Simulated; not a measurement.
## HfCl (model structure): what the settings do to the optical spectrum

Settings are changed, step by step, from a base run on HfCl (model structure). The cell was made here by substitution or stacking, whether or not such a phase is known.

Program: an electronic-structure code. Level of theory: DFT, PBE, plane-wave PAW, default files, scalar-relativistic, independent-particle optical response without local fields. Results are calculated unless marked as measured.

## Step 1: The structure

The cell holds 4 atoms: 2 Hf and 2 Cl. Its edges and angles: a = 3.410 Å, b = 3.410 Å, c = 37.578 Å, α = 90.0°, β = 90.0°, γ = 60.0°. All Zr replaced by Hf in a single layer of ZrCl. Vacuum lies along c. The height across the vacuum is the one that the program set for its solve, not the one typed.

## Step 2: Relaxation

Spectra hang on bond lengths, so the cell is first brought to its minimum.

This step: DFT, PBE, plane-wave PAW, default files, scalar-relativistic, relaxation.

File input.yaml:

```yaml
crystal:
  lattice:
    - [3.41, 0.0, 0.0]
    - [1.705, 2.95314663, 0.0]
    - [0.0, 0.0, 22.888944]
  atoms:
    - { symbol: Hf, position: [0.33333333, 0.33333333, 0.54550307] }
    - { symbol: Hf, position: [0.66666667, 0.66666667, 0.45449693] }
    - { symbol: Cl, position: [0.0, 0.0, 0.34951372] }
    - { symbol: Cl, position: [0.0, 0.0, 0.65048628] }
  periodic: [true, true, false]
kpoints:
  mp_grid: { grid: [9, 9, 1] }
scf:
  occupations: { method: fermi_dirac, width: 0.05 }
hamiltonian:
  xc: pbe
  pseudopotentials: { kind: paw }
output:
  forces: true
  stress: true
relax:
  f_tol: 0.02
  max_steps: 50
  cell: {}
```

Started as:

```
> dft run input.yaml --threads 4 --pin off --max-ram 8192MiB --backend cpu --events-out ev --progress --plain --runs-dir out
```

Numbers of over 12 decimals in the logs are rounded to 6 here.

What it wrote:

```text
[...]
cell:  # Å, volume = 375.5401 Å³
    - [3.397009, 0.0, 0]
    - [1.698504, 2.941896, 0]
    - [0, 0, 37.577888]
  atoms:
    - { symbol: Hf, position: [0.333333, 0.333333, 0.335057] }
    - { symbol: Hf, position: [0.666667, 0.666667, 0.274050] }
    - { symbol: Cl, position: [2.0462156084621247e-17, 0, 0.227375] }
    - { symbol: Cl, position: [-2.0462156084621247e-17, 0, 0.381731] }
[key lines of the parts left out:]
SCF converged after 8 iterations
Free energy (F): -33606.725218 eV
Fermi energy:    -3.452945 eV
P = ½ c Tr σ = -0.0090 N/m
```

The job ended after 16 s (4 threads of Intel Xeon Platinum 8559C (Emerald Rapids), shared host; peak memory 0.85 GiB; 56 s of CPU time).

With the open boundary the program solves in a cell lengthened to 37.6 Å along the normal; volumes below are of that cell.

Relaxation path:

| step | energy less that of the first step (eV) | largest force component (eV/Å) | volume (Å³) |
| --- | --- | --- | --- |
| 1 | 0.0000 | 5.1527 | 378.42 |
| 2 | -1.6335 | 1.9920 | 377.80 |
| 3 | -2.2564 | 0.9561 | 374.37 |
| 4 | -2.4591 | 0.8917 | 369.43 |
| 5 | -2.5097 | 0.0823 | 371.14 |
| 6 | -2.5119 | 0.0350 | 372.16 |
| 7 | -2.5136 | 0.0002 | 374.17 |
| 8 | -2.5138 | 0.0013 | 375.54 |
| 9* | -2.5137 | 0.0013 | 375.54 |

Relaxation steps marked * repeat the geometry before them on a plane-wave basis chosen anew for their cell, so energy and pressure can jump there.

The run keeps the 12 symmetry operations that it works with, so distortions that break them were not tested.

| cell as run | before | after | change |
| --- | --- | --- | --- |
| a (Å) | 3.410 | 3.397 | -0.4 % |
| b (Å) | 3.410 | 3.397 | -0.4 % |

The atoms that moved most (Å, along periodic axes as changes of fractional coordinates times the final cell, across vacuum about the mean position):

| atom | dx | dy | dz | length |
| --- | --- | --- | --- | --- |
| Cl4 | 0.000 | 0.000 | -0.544 | 0.544 |
| Cl3 | 0.000 | 0.000 | 0.544 | 0.544 |
| Hf2 | 0.000 | 0.000 | -0.105 | 0.105 |
| Hf1 | 0.000 | 0.000 | 0.105 | 0.105 |

The relaxed structure:

```xyz
4
Lattice="3.3970 0.0000 0.0000 1.6985 2.9419 0.0000 0.0000 0.0000 37.5779" Properties=species:S:1:pos:R:3
Hf    1.6985    0.9806   12.5907
Hf    3.3970    1.9613   10.2982
Cl    0.0000    0.0000    8.5443
Cl    0.0000    0.0000   14.3447
```

The relaxation ends with a largest force component of 0.0013 eV/Å.

## Step 3: Spectrum

With the density converged, the vertical transitions are summed over the zone.

This step: DFT, PBE, plane-wave PAW, default files, scalar-relativistic, independent-particle optical response without local fields.

File input.yaml:

```yaml
crystal:
  lattice:
    - [3.3970085446, 0.0, 0.0]
    - [1.6985042723, 2.9418956965, 0.0]
    - [0.0, 0.0, 20.8]
  atoms:
    - { symbol: Hf, position: [0.3333333333, 0.3333333333, 0.5551083204] }
    - { symbol: Hf, position: [0.6666666667, 0.6666666667, 0.4448916796] }
    - { symbol: Cl, position: [0.0, 0.0, 0.3605679194] }
    - { symbol: Cl, position: [0.0, 0.0, 0.6394320806] }
kpoints:
  mp_grid: { grid: [12, 12, 1] }
scf:
  occupations: { method: fermi_dirac, width: 0.05 }
hamiltonian:
  xc: pbe
  pseudopotentials: { kind: paw }
output:
  optics:
    e_range: [0, 12]
    de: 0.05
    sigma: 0.05
    drude_damping: 0.03
    nscf_kmesh: { grid: [21, 21, 1] }
    bands: { spectra_wanted_up_to: 12 }
```

What it wrote:

```text
[...]
Crystal: 4 atoms, lattice volume = 207.868 Å³
Basis set: ecut = 420 eV, 4089 PW (Γ)
Bands: 40, of which v1, the nominal top of the filled ones, is band 33 counted from 1 (32 counted from 0)
[...]
k-points: 19 of 144
[...]
SCF 1 converged in 11 iterations: F = -33606.723704 eV  dr2 = 7.59e-13
[...]
SCF converged after 11 iterations
Free energy (F): -33606.723704 eV
[...]
Fermi energy:    3.884284 eV
[...]
(head of the table of spectra)
# intraband_term = drude
# n_periodic_directions = 2
# eps1_interband_at_0(xx yy zz xy xz yz) = 13.939263 13.939263 4.935931 0.000000 0.000000 -0.000000
# eps1_interband_at_0_completed(xx yy zz) = 13.970043 13.970043 4.964734
# k_sum = mesh_cells
# eps2_relative_error = 0.0014
# drude_weight_relative_error = 0.0115
# eps1_interband_at_0_relative_error = 0.0064
# f_sum_interband_n_eff(xx yy zz) = 32.817589 32.817589 33.268046
# f_sum_interband_n_eff_momentum_only(xx yy zz) = 33.697178 33.697178 34.178503
# fermi_ev = 3.893667
# fermi_mp_grid = 21 21 1
# fermi_mp_shift = 0 0 0
# occupation_method = fermi_dirac
# smearing_width_ev = 5e-2
# drude_damping_ev = 3e-2
# drude_plasma_energy_squared_ev2(xx yy zz xy xz yz) = 0.829942 0.829942 0.000000 0.000000 0.000000 0.000000
# drude_plasma_energy_ev(xx yy zz) = 0.911012 0.911012 0.000000
# f_sum_intraband_n_eff(xx yy zz) = 0.125118 0.125118 0.000000
# f_sum_n_eff(xx yy zz) = 32.942707 32.942707 33.268046 of n_electrons = 66.000000
```

Elapsed: 45 s, on 4 threads; peak memory 1.6 GiB; 2.9 min of CPU time.

This step gave:

* strongest absorbance peak: 6.743 eV
* peak absorbance: 23.53 %
* bands summed: 80
* spectra valid up to: 17.54 eV
* program's estimate of the k-sum error in Im epsilon: 0.14 %
* electrons in the f-sum: 32.94

The absorbance of the free sheet, E ∥ x or y has structure finer than the step of the table below, so its rows give means over 0.25 eV, whole bins alone (the curve runs from 0.3 to 12 eV). Peaks (eV: height): 3.200: 21.4, 5.700: 17.4, 6.450: 20.2, 6.750: 23.5, 7.250: 23.2, 9.500: 17.3, 11.100: 18.7.

The absorbance of the free sheet, E ∥ x or y by photon energy; means over each step:

photon energy (eV), absorbance of the free sheet, E ∥ x or y (%) and a bar from the least value:
```
     0.50        3.1 
     0.75        3.4 #
     1.00        3.5 #
     1.25        3.6 #
     1.50        3.8 #
     1.75        4.6 ###
     2.00        5.2 ####
     2.25        6.9 #######
     2.50       11.6 ###############
     2.75       12.8 #################
     3.00       12.8 #################
     3.25       17.9 ##########################
     3.50       13.0 ##################
     3.75        8.9 ##########
     4.00        5.6 ####
     4.25        4.7 ###
     4.50        4.4 ##
     4.75        5.1 ###
     5.00        5.8 #####
     5.25        6.3 ######
     5.50       12.5 #################
     5.75       16.4 ########################
     6.00       13.3 ##################
     6.25       14.0 ###################
     6.50       16.4 ########################
     6.75       19.8 ##############################
     7.00       17.5 ##########################
     7.25       20.0 ##############################
     7.50       10.2 #############
     7.75       10.3 #############
     8.00       10.8 ##############
     8.25        9.7 ############
     8.50       11.4 ###############
     8.75       11.8 ################
     9.00        9.8 ############
     9.25       10.2 #############
     9.50       15.9 #######################
     9.75       15.4 ######################
    10.00       12.7 #################
    10.25       12.5 #################
    10.50       14.1 ####################
    10.75       13.7 ###################
    11.00       15.7 ######################
    11.25       15.5 ######################
    11.50       15.6 ######################
    11.75       14.3 ####################
```

## Step 4: Open boundary along the normal

A sheet's results per area should not hang on the cell's height; this step tests that.

Changes to input.yaml since step 3:

```diff
@@ -10,2 +10,3 @@
     - { symbol: Cl, position: [0.0, 0.0, 0.6394320806] }
+  periodic: [true, true, false]
 kpoints:
```

What it wrote:

```text
[...]
Crystal: 4 atoms, lattice volume = 353.783 Å³
Basis set: ecut = 420 eV, 6935 PW (Γ)
Bands: 40, of which v1, the nominal top of the filled ones, is band 33 counted from 1 (32 counted from 0)
[...]
k-points: 19 of 144
[...]
SCF 1 converged in 11 iterations: F = -33606.723762 eV  dr2 = 7.76e-13
[...]
SCF converged after 11 iterations
Free energy (F): -33606.723762 eV
[...]
Fermi energy:    -3.424004 eV
[...]
(head of the table of spectra)
# intraband_term = drude
# n_periodic_directions = 2
[...]
# eps1_interband_at_0_completed(xx yy zz) = 8.620056 8.620056 3.329476
# k_sum = mesh_cells
# eps2_relative_error = 0.0013
# drude_weight_relative_error = 0.0113
# eps1_interband_at_0_relative_error = 0.0063
# f_sum_interband_n_eff(xx yy zz) = 33.170130 33.170130 33.553688
# f_sum_interband_n_eff_momentum_only(xx yy zz) = 34.087376 34.087376 34.496375
# fermi_ev = -3.414591
# fermi_mp_grid = 21 21 1
# fermi_mp_shift = 0 0 0
# occupation_method = fermi_dirac
# smearing_width_ev = 5e-2
# drude_damping_ev = 3e-2
[...]
# drude_plasma_energy_ev(xx yy zz) = 0.698286 0.698286 0.000000
# f_sum_intraband_n_eff(xx yy zz) = 0.125109 0.125109 0.000000
# f_sum_n_eff(xx yy zz) = 33.295239 33.295239 33.553688 of n_electrons = 66.000000
```

Run time: 86 s. Hardware: 4 threads; peak memory 2.3 GiB; 5.3 min of CPU time.

This step gave:

- strongest absorbance peak: 6.741 eV
- peak absorbance: 23.47 %
- bands summed: 98
- spectra valid up to: 19.32 eV
- program's estimate of the k-sum error in Im epsilon: 0.13 %
- electrons in the f-sum: 33.30

The absorbance of the free sheet has structure finer than the step of the table below, so its rows give means over 0.25 eV, whole bins alone (the curve runs from 0.3 to 12 eV). Peaks (eV: height): base run 3.200: 21.4, 5.700: 17.4, 6.450: 20.2, 6.750: 23.5, 7.250: 23.2, 9.500: 17.3, 11.100: 18.7; open boundary along the normal 3.200: 21.4, 5.700: 17.4, 6.450: 20.4, 6.750: 23.4, 7.250: 23.0, 9.500: 18.6, 11.100: 19.3.

The runs together. The absorbance of the free sheet by photon energy; means over each step:

| photon energy (eV) | base run (%) | open boundary along the normal (%) |
| --- | --- | --- |
| 0.50 | 3.09 | 3.09 |
| 0.75 | 3.38 | 3.38 |
| 1.00 | 3.48 | 3.48 |
| 1.25 | 3.56 | 3.56 |
| 1.50 | 3.81 | 3.81 |
| 1.75 | 4.56 | 4.56 |
| 2.00 | 5.19 | 5.19 |
| 2.25 | 6.94 | 6.94 |
| 2.50 | 11.6 | 11.6 |
| 2.75 | 12.8 | 12.8 |
| 3.00 | 12.8 | 12.8 |
| 3.25 | 17.9 | 17.9 |
| 3.50 | 13.0 | 13.0 |
| 3.75 | 8.95 | 8.95 |
| 4.00 | 5.57 | 5.57 |
| 4.25 | 4.65 | 4.66 |
| 4.50 | 4.42 | 4.42 |
| 4.75 | 5.05 | 5.06 |
| 5.00 | 5.81 | 5.80 |
| 5.25 | 6.33 | 6.29 |
| 5.50 | 12.5 | 12.5 |
| 5.75 | 16.4 | 16.4 |
| 6.00 | 13.3 | 13.3 |
| 6.25 | 14.0 | 14.0 |
| 6.50 | 16.4 | 16.6 |
| 6.75 | 19.8 | 19.8 |
| 7.00 | 17.5 | 17.3 |
| 7.25 | 20.0 | 20.1 |
| 7.50 | 10.2 | 10.1 |
| 7.75 | 10.3 | 10.0 |
| 8.00 | 10.8 | 11.1 |
| 8.25 | 9.72 | 10.2 |
| 8.50 | 11.4 | 11.0 |
| 8.75 | 11.8 | 11.5 |
| 9.00 | 9.76 | 9.62 |
| 9.25 | 10.2 | 10.6 |
| 9.50 | 15.9 | 16.4 |
| 9.75 | 15.4 | 15.1 |
| 10.00 | 12.7 | 12.4 |
| 10.25 | 12.5 | 12.5 |
| 10.50 | 14.1 | 14.4 |
| 10.75 | 13.7 | 13.1 |
| 11.00 | 15.7 | 15.2 |
| 11.25 | 15.5 | 16.2 |
| 11.50 | 15.6 | 15.5 |
| 11.75 | 14.3 | 15.0 |

The strongest peak stays at 6.74 eV, at 1.9 times the base run's time.

## Step 5: Summary of results

- strongest absorbance peak: 6.74 eV
- peak absorbance: 23.5 %

In words: In the base run the highest peak of the absorbance, the carriers’ rise at the lowest energies apart, is 23.5 % of normally incident light, at 6.74 eV (E ∥ x, up to 12 eV). The carriers' damping of 0.03 eV is typed, not computed; it shapes the response at the lowest energies. The run has no spin polarisation; magnetic order or correlation, untested here, could change the spectrum. Spin-orbit coupling is left out although heavy atoms are present. In the base run the cell is 20.8 Å high, and the in-plane polarisability is (ε − 1) times that height over 4π; a run in another cell uses its own height. Bands touch or overlap by little at this level, so the carriers are few and their weight hangs on smearing, mesh and functional. The Fermi-Dirac width of 0.05 eV acts as an electron temperature of 580 K in the carriers' term.

[Logs are printed without paths, hosts, clocks, repeated set-up lines and the standing remarks that a program may print on its own settings, such as how far it seeks lower states.]

[Hosts, paths, dates, database ids (printed as entryN), source tags and the programs' standing remarks are cut or masked in the printed files.]
